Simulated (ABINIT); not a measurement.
# BiTeI (P3m1): a self-consistent loop beyond G0W0, cycle by cycle

Aim: iterate the self-energy on BiTeI (P3m1) and follow the gap from cycle to cycle.

Program: ABINIT 10.8.3. Level of theory: LDA and many-body steps on it, plane waves. Results are calculated unless marked as measured.

**What was measured.**

- Gap 0.38 eV: onset of interband transitions in optical conductivity (n-type crystal, Fermi level in conduction band); infrared reflectance, Kramers-Kronig; bulk crystal (single crystal, n-type about 5e19 cm-3) (“Temperature dependent infrared spectroscopy of the Rashba spin-splitting semiconductor BiTeI”, 2012, arxiv:1209.1656).

This is a report of a sequence of runs, with most program output left out.

### 1. Starting point

It takes space group P3m1 (No. 156, trigonal). The conventional cell has a = 4.339 Å, b = 4.339 Å, c = 6.854 Å, α = 90.00°, β = 90.00°, γ = 120.00°. Nearest to Bi lie 3 Te at 3.02 Å and 3 I at 3.25 Å. Te has 3 Bi at 3.02 Å nearest. Nearest to I lie 3 Bi at 3.25 Å. Farther neighbours and most contacts between anions are not listed.

 The runs that relaxed it are not among those shown. Spin-orbit coupling is left out unless a step names it.

### 2. Empty states on the mesh, 3×3×2 mesh, 265 bands

This step: ABINIT 10.8.3; DFT, LDA, plane waves, norm-conserving pseudopotentials.

The sums over transitions need many empty states on a uniform mesh; this step solves for them.

run.abi reads:

```
acell 3*1.0 Angstrom
rprim 
  4.339000001720 -0.000000000399 0.000000000000
  -2.169500000514 3.757684228710 0.000000000000
  0.000000000000 0.000000000000 6.854000000000
ntypat 3
znucl 83 52 53
natom 3
typat 1 2 3
xred 
  -0.000000000000 -0.000000000000 0.921045105949
  0.666666666667 0.333333333333 0.674954292903
  0.333333333333 0.666666666667 0.223300591148
pp_dirpath "pseudos"
pseudos "Bi.upf, Te.upf, I.upf"
ecut 39
ngkpt 3 3 2
nshiftk 1
shiftk 0 0 0
kptopt 1
chksymbreak 0
iscf -2
irdden 1
istwfk *1
nband 265
nbdbuf 24
tolwfr 1e-09
nstep 60
prtvol 0
indata_prefix "in"
outdata_prefix "out"
tmpdata_prefix "tmp"
```

Started as:

```bash
$ OMP_NUM_THREADS=1 mpirun -n 8 abinit run.abi > log
```

It took 3.8 min on 8 MPI ranks of Arm Neoverse N1, shared host; peak memory 0.83 GiB; 31 min of CPU time.

Numbers from this step:

* gap: 1.113 eV
* k of the valence top: 0, 0, 0.5
* k of the conduction bottom: 0, 0, 0.5
* least direct gap: 1.113 eV
* k points computed: 6
* lowest point of the top converged band, above the valence top: 79.6553 eV

On this mesh the gap is 1.113 eV.

The density comes from a self-consistent run that is not shown.

### 3. Screening, 3×3×2 mesh, 241 bands, screening to 130.6 eV

The RPA dielectric matrix is built and inverted for each q.

This step: RPA screening on LDA, plane waves, norm-conserving pseudopotentials.

Edit run.abi of step 2 so:

```diff
@@ -21,10 +21,11 @@
 chksymbreak 0
-iscf -2
-irdden 1
 istwfk *1
-nband 265
-nbdbuf 24
-tolwfr 1e-09
-nstep 60
-prtvol 0
+occopt 1
+irdwfk 1
+optdriver 3
+nband 241
+ecuteps 4.8
+inclvkb 2
+awtr 1
+symchi 1
 indata_prefix "in"
```

The job ended after 2.6 min (8 MPI ranks; peak memory 2.7 GiB).

Numbers from this step:

- ε∞ with local fields, on this mesh, along the program's q direction: 15.67
- the same without local fields: 18.91
- plasma frequency: 28.10 eV
- plane waves in the screening matrix: 379

Local fields lower ε∞ by 17 %. On a Γ-centred mesh this coarse the value itself is usually too large, while a short band sum pulls it down.

### 4. G0W0

The self-energy is evaluated for the states that the input lists, and the levels follow from it, in one-shot runs by the linearised quasiparticle equation.

This step: G0W0 on LDA, plane waves, norm-conserving pseudopotentials.

Edit run.abi of step 3 so:

```diff
@@ -24,8 +24,17 @@
 irdwfk 1
-optdriver 3
+optdriver 4
 nband 241
+gwcalctyp 0
+ecutsigx 39
+symsigma 1
+nkptgw 2
+kptgw 
+  0.0000000000 0.0000000000 0.5000000000
+  0.0000000000 0.0000000000 0.0000000000
+bdgw 
+  30 35
+  30 35
 ecuteps 4.8
-inclvkb 2
-awtr 1
-symchi 1
+irdscr 1
+ppmodel 1
 indata_prefix "in"
```

Wall time 36 s (8 MPI ranks); peak memory 2.1 GiB; 4.8 min of CPU time.

Numbers from this step:

| Quantity | Value |
| --- | --- |
| G0W0 gap on the points computed | 1.591 eV |
| starting gap on the mesh | 1.113 eV |
| k of the valence top | 0, 0, 0.5 |
| k of the conduction bottom | 0, 0, 0.5 |
| Z at the valence top | 0.793 |
| Z at the conduction bottom | 0.804 |
| least direct G0W0 gap on the computed points | 1.591 eV |

The gap on the mesh goes from 1.11 eV to 1.59 eV, a correction of +0.48 eV.

### 5. evGW0, cycle 1

This step: evGW0 on LDA, plane waves, norm-conserving pseudopotentials.

Edit run.abi of step 4 so:

```diff
@@ -26,12 +26,20 @@
 nband 241
-gwcalctyp 0
+gwcalctyp 10
 ecutsigx 39
 symsigma 1
-nkptgw 2
+nkptgw 6
 kptgw 
+  0.0000000000 0.0000000000 0.0000000000
+  0.3333333333 0.0000000000 0.0000000000
+  0.3333333333 0.3333333333 0.0000000000
   0.0000000000 0.0000000000 0.5000000000
-  0.0000000000 0.0000000000 0.0000000000
+  0.3333333333 0.0000000000 0.5000000000
+  0.3333333333 0.3333333333 0.5000000000
 bdgw 
-  30 35
-  30 35
+  24 36
+  24 36
+  24 36
+  24 36
+  24 36
+  24 36
 ecuteps 4.8
```

The job ended after 4.7 min (8 MPI ranks; peak memory 3.3 GiB).

Numbers from this step:

```yaml
quasiparticle_gap_on_the_mesh: 1.71 eV
gap_of_the_density_functional_on_the_mesh: 1.113 eV
k_of_the_valence_top: 0, 0, 0.5
k_of_the_conduction_bottom: 0, 0, 0.5
z_at_the_valence_top: 0.793
z_at_the_conduction_bottom: 0.804
least_direct_quasiparticle_gap_on_the_computed_points: 1.71 eV
```

Against G0W0 in ABINIT (3×3×2 mesh, 241 bands, screening to 130.6 eV, Godby-Needs plasmon pole), the gap moves by +0.119 eV. This first cycle still uses the starting levels; it takes the full correction, at all points of the mesh, and its linearised value is 1.591 eV.

### 6. evGW0, cycle 2

The corrected levels of the last cycle go back in.

Edit run.abi of step 5 so:

```diff
@@ -47,2 +47,3 @@
 ppmodel 1
+irdqps 1
 indata_prefix "in"
```

It took 4.6 min on 8 MPI ranks; peak memory 3.3 GiB; 37 min of CPU time.

Numbers from this step:

- quasiparticle gap on the mesh: 1.641 eV
- gap of the density functional on the mesh: 1.113 eV
- k of the valence top: 0, 0, 0.5
- k of the conduction bottom: 0, 0, 0.5
- least direct quasiparticle gap on the computed points: 1.641 eV

Against the cycle before, the gap moves by −0.069 eV.

### 7. evGW0, cycle 3

run.abi is that of step 6.

The job ended after 4.7 min (8 MPI ranks; peak memory 3.3 GiB).

Numbers from this step:

- quasiparticle gap on the mesh: 1.649 eV
- gap of the density functional on the mesh: 1.113 eV
- k of the valence top: 0, 0, 0.5
- k of the conduction bottom: 0, 0, 0.5
- least direct quasiparticle gap on the computed points: 1.649 eV

Against the cycle before, the gap moves by +0.008 eV.

### 8. Screening, 3×3×2 mesh, 241 bands, screening to 130.6 eV

This step: RPA screening on LDA, plane waves, norm-conserving pseudopotentials.

run.abi reads:

```
acell 3*1.0 Angstrom
rprim 
  4.339000001720 -0.000000000399 0.000000000000
  -2.169500000514 3.757684228710 0.000000000000
  0.000000000000 0.000000000000 6.854000000000
ntypat 3
znucl 83 52 53
natom 3
typat 1 2 3
xred 
  -0.000000000000 -0.000000000000 0.921045105949
  0.666666666667 0.333333333333 0.674954292903
  0.333333333333 0.666666666667 0.223300591148
pp_dirpath "pseudos"
pseudos "Bi.upf, Te.upf, I.upf"
ecut 39
ngkpt 3 3 2
nshiftk 1
shiftk 0 0 0
kptopt 1
chksymbreak 0
istwfk *1
occopt 1
irdwfk 1
optdriver 3
nband 241
ecuteps 4.8
inclvkb 2
awtr 1
symchi 1
gwcalctyp 10
mbpt_sciss 0.723 eV
nqptdm 1
qptdm 
  0 0 0
indata_prefix "in"
outdata_prefix "out"
tmpdata_prefix "tmp"
```

Run time: 54 s. Hardware: 8 MPI ranks; peak memory 2.7 GiB.

This step gave:

| Property | Result |
| --- | --- |
| ε∞ with local fields, on this mesh, along the program's q direction | 12.65 |
| the same without local fields | 15.00 |
| plasma frequency | 28.10 eV |
| plane waves in the screening matrix | 379 |

This screening uses the functional's bands under a rigid shift, the mean opening of the cycle before.

### 9. Screening, 3×3×2 mesh, 241 bands, screening to 130.6 eV

This step: RPA screening on LDA from quasiparticle energies, plane waves, norm-conserving pseudopotentials.

Edit run.abi of step 8 so:

```diff
@@ -30,7 +30,11 @@
 symchi 1
+irdqps 1
 gwcalctyp 10
-mbpt_sciss 0.723 eV
-nqptdm 1
+nqptdm 5
 qptdm 
-  0 0 0
+  0.3333333333 0.0000000000 0.0000000000
+  0.3333333333 0.3333333333 0.0000000000
+  0.0000000000 0.0000000000 0.5000000000
+  0.3333333333 0.0000000000 0.5000000000
+  0.3333333333 0.3333333333 0.5000000000
 indata_prefix "in"
```

mrgscr.stdin reads:

```
2
merged
q0_SCR
out_SCR
1
```

Started as:

```bash
$ OMP_NUM_THREADS=1 mpirun -n 8 abinit run.abi > log; mrgscr < mrgscr.stdin
```

The job ended after 2 min (8 MPI ranks; peak memory 2.5 GiB; 16 min of CPU time).

This step gave:

```
plasma frequency                    : 28.10 eV
plane waves in the screening matrix : 379
```

This screening reads the quasiparticle levels of the cycle before.

### 10. evGW, cycle 1

This step: evGW on LDA, plane waves, norm-conserving pseudopotentials.

Edit run.abi of step 9 so:

```diff
@@ -24,12 +24,10 @@
 irdwfk 1
-optdriver 3
+optdriver 4
 nband 241
-ecuteps 4.8
-inclvkb 2
-awtr 1
-symchi 1
-irdqps 1
 gwcalctyp 10
-nqptdm 5
-qptdm 
+ecutsigx 39
+symsigma 1
+nkptgw 6
+kptgw 
+  0.0000000000 0.0000000000 0.0000000000
   0.3333333333 0.0000000000 0.0000000000
@@ -39,2 +37,13 @@
   0.3333333333 0.3333333333 0.5000000000
+bdgw 
+  24 36
+  24 36
+  24 36
+  24 36
+  24 36
+  24 36
+ecuteps 4.8
+irdscr 1
+ppmodel 1
+irdqps 1
 indata_prefix "in"
```

Started as:

```bash
$ OMP_NUM_THREADS=1 mpirun -n 8 abinit run.abi > log
```

The job ended after 4.6 min (8 MPI ranks; peak memory 3.3 GiB; 37 min of CPU time).

Numbers from this step:

```yaml
quasiparticle_gap_on_the_mesh: 1.747 eV
gap_of_the_density_functional_on_the_mesh: 1.113 eV
k_of_the_valence_top: 0, 0, 0.5
k_of_the_conduction_bottom: 0, 0, 0.5
least_direct_quasiparticle_gap_on_the_computed_points: 1.747 eV
```

Against G0W0 in ABINIT (3×3×2 mesh, 241 bands, screening to 130.6 eV, Godby-Needs plasmon pole), the gap moves by +0.156 eV.

### 11. Screening, 3×3×2 mesh, 241 bands, screening to 130.6 eV

This step: RPA screening on LDA, plane waves, norm-conserving pseudopotentials.

run.abi reads:

```
acell 3*1.0 Angstrom
rprim 
  4.339000001720 -0.000000000399 0.000000000000
  -2.169500000514 3.757684228710 0.000000000000
  0.000000000000 0.000000000000 6.854000000000
ntypat 3
znucl 83 52 53
natom 3
typat 1 2 3
xred 
  -0.000000000000 -0.000000000000 0.921045105949
  0.666666666667 0.333333333333 0.674954292903
  0.333333333333 0.666666666667 0.223300591148
pp_dirpath "pseudos"
pseudos "Bi.upf, Te.upf, I.upf"
ecut 39
ngkpt 3 3 2
nshiftk 1
shiftk 0 0 0
kptopt 1
chksymbreak 0
istwfk *1
occopt 1
irdwfk 1
optdriver 3
nband 241
ecuteps 4.8
inclvkb 2
awtr 1
symchi 1
gwcalctyp 10
mbpt_sciss 0.843 eV
nqptdm 1
qptdm 
  0 0 0
indata_prefix "in"
outdata_prefix "out"
tmpdata_prefix "tmp"
```

The job ended after 54 s (8 MPI ranks; peak memory 2.7 GiB).

Numbers from this step:

| Item | Value |
| --- | --- |
| ε∞ with local fields, on this mesh, along the program's q direction | 12.28 |
| the same without local fields | 14.53 |
| plasma frequency | 28.10 eV |
| plane waves in the screening matrix | 379 |

This screening uses the functional's bands under a rigid shift, the mean opening of the cycle before.

### 12. Screening, 3×3×2 mesh, 241 bands, screening to 130.6 eV

This step: RPA screening on LDA from quasiparticle energies, plane waves, norm-conserving pseudopotentials.

Edit run.abi of step 11 so:

```diff
@@ -30,7 +30,11 @@
 symchi 1
+irdqps 1
 gwcalctyp 10
-mbpt_sciss 0.843 eV
-nqptdm 1
+nqptdm 5
 qptdm 
-  0 0 0
+  0.3333333333 0.0000000000 0.0000000000
+  0.3333333333 0.3333333333 0.0000000000
+  0.0000000000 0.0000000000 0.5000000000
+  0.3333333333 0.0000000000 0.5000000000
+  0.3333333333 0.3333333333 0.5000000000
 indata_prefix "in"
```

mrgscr.stdin is that of step 9.

Started as:

```bash
$ OMP_NUM_THREADS=1 mpirun -n 8 abinit run.abi > log; mrgscr < mrgscr.stdin
```

Wall time 2 min (8 MPI ranks); peak memory 2.5 GiB.

Numbers from this step:

| Item | Value |
| --- | --- |
| plasma frequency | 28.10 eV |
| plane waves in the screening matrix | 379 |

This screening reads the quasiparticle levels of the cycle before.

### 13. evGW, cycle 2

This step: evGW on LDA, plane waves, norm-conserving pseudopotentials.

Edit run.abi of step 12 so:

```diff
@@ -24,12 +24,10 @@
 irdwfk 1
-optdriver 3
+optdriver 4
 nband 241
-ecuteps 4.8
-inclvkb 2
-awtr 1
-symchi 1
-irdqps 1
 gwcalctyp 10
-nqptdm 5
-qptdm 
+ecutsigx 39
+symsigma 1
+nkptgw 6
+kptgw 
+  0.0000000000 0.0000000000 0.0000000000
   0.3333333333 0.0000000000 0.0000000000
@@ -39,2 +37,13 @@
   0.3333333333 0.3333333333 0.5000000000
+bdgw 
+  24 36
+  24 36
+  24 36
+  24 36
+  24 36
+  24 36
+ecuteps 4.8
+irdscr 1
+ppmodel 1
+irdqps 1
 indata_prefix "in"
```

Started as:

```bash
$ OMP_NUM_THREADS=1 mpirun -n 8 abinit run.abi > log
```

Wall time 4.8 min (8 MPI ranks); peak memory 3.3 GiB; 38 min of CPU time.

This step gave:

* quasiparticle gap on the mesh: 1.751 eV
* gap of the density functional on the mesh: 1.113 eV
* k of the valence top: 0, 0, 0.5
* k of the conduction bottom: 0, 0, 0.5
* least direct quasiparticle gap on the computed points: 1.751 eV

Against the cycle before, the gap moves by +0.004 eV.

### 14. The runs together

Times are wall times on 8 MPI ranks of Arm Neoverse N1, shared host, good to a factor of about two. A run's time includes the screening step that it read.

```
           run   mesh  bands  screening cutoff (eV)  DFT gap (eV)  gap on the mesh (eV)  direct (eV)  ε∞ used     time
          G0W0  3×3×2    241                  130.6         1.113                 1.591        1.591    15.67  3.2 min
evGW0, cycle 1  3×3×2    241                  130.6         1.113                 1.710        1.710    15.67  7.3 min
evGW0, cycle 2  3×3×2    241                  130.6         1.113                 1.641        1.641    15.67  7.2 min
evGW0, cycle 3  3×3×2    241                  130.6         1.113                 1.649        1.649    15.67  7.3 min
 evGW, cycle 1  3×3×2    241                  130.6         1.113                 1.747        1.747    12.65  7.6 min
 evGW, cycle 2  3×3×2    241                  130.6         1.113                 1.751        1.751    12.28  7.6 min
```

### 15. What came out

* G0W0: 1.591 eV
* evGW0, cycle 1: 1.710 eV
* evGW0, cycle 2: 1.641 eV
* evGW0, cycle 3: 1.649 eV
* evGW, cycle 1: 1.747 eV
* evGW, cycle 2: 1.751 eV
* known limits: not at the basis limit; no spin-orbit coupling; coarse k mesh

What this shows: Only the bands that the input lists are updated; the others, empty or deep, keep the functional's energies or take a rigid shift. The evGW loop starts from the last levels of evGW0, so its cycles and time come on top of those. evGW0 ends at 1.65 eV, +0.06 eV from G0W0, after 3 cycles that took 14 min beside the first screening; the last moved the gap by 0.008 eV. evGW ends at 1.75 eV, +0.16 eV from G0W0, after 2 cycles that took 15 min beside the first screening; the last moved the gap by 0.004 eV. The first cycle of evGW0 takes the full correction, without the factor Z, so it overshoots the one-shot value. Against experiment, by evGW, cycle 2: the gap of 1.75 eV lies +1.37 eV from the measured 0.38 eV (optical, 2012). An exciton line or allowed optical edge lies below the quasiparticle gap by the binding energy; a forbidden edge can push the onset above it. These are gaps on the mesh, at modest bands and cutoff. The calculation has static nuclei and no excitons; a measured gap holds zero-point and thermal motion, which mostly lowers it. Bands and cutoff are finite, so the gap is not at the basis limit. The miss can reach some tenths of an eV and take either sign; the mesh is an error of its own. The 3×3×2 mesh is coarse for this cell, which bears on the long-range parts of exchange and screening. Where an edge is built on 6p states of lead, bismuth or thallium, scalar-relativistic gaps usually stand too wide, by a few tenths to over one eV. In the updated screening the q = 0 part is built from Kohn-Sham bands under a rigid shift, the other q from the quasiparticle levels. The many-body steps are scalar-relativistic: spin-orbit coupling is not in them.

[Paths, hosts, dates, memory and timing lines, banners, echoed tables and standing remarks are left out of the program output.]

[Logs are printed without paths, hosts, clocks, repeated set-up lines and the standing remarks that a program may print on its own settings, such as how far it seeks lower states.]

[Runs of the session that timed out or met a known fault of the program may be left out.]

[Hosts, paths, dates, database ids (printed as entryN), source tags and the programs' standing remarks are cut or masked in the printed files.]

[G0W0 gaps are taken among the corrected bands and points alone; a level outside them can change the order at an edge.]

[Where the unnamed code stands beside ABINIT at settings called matched, ABINIT's density can come from a denser mesh and the files from another edition; pairs whose starting gaps differed by over 0.03 eV were left out, so agreement reads better than it is.]
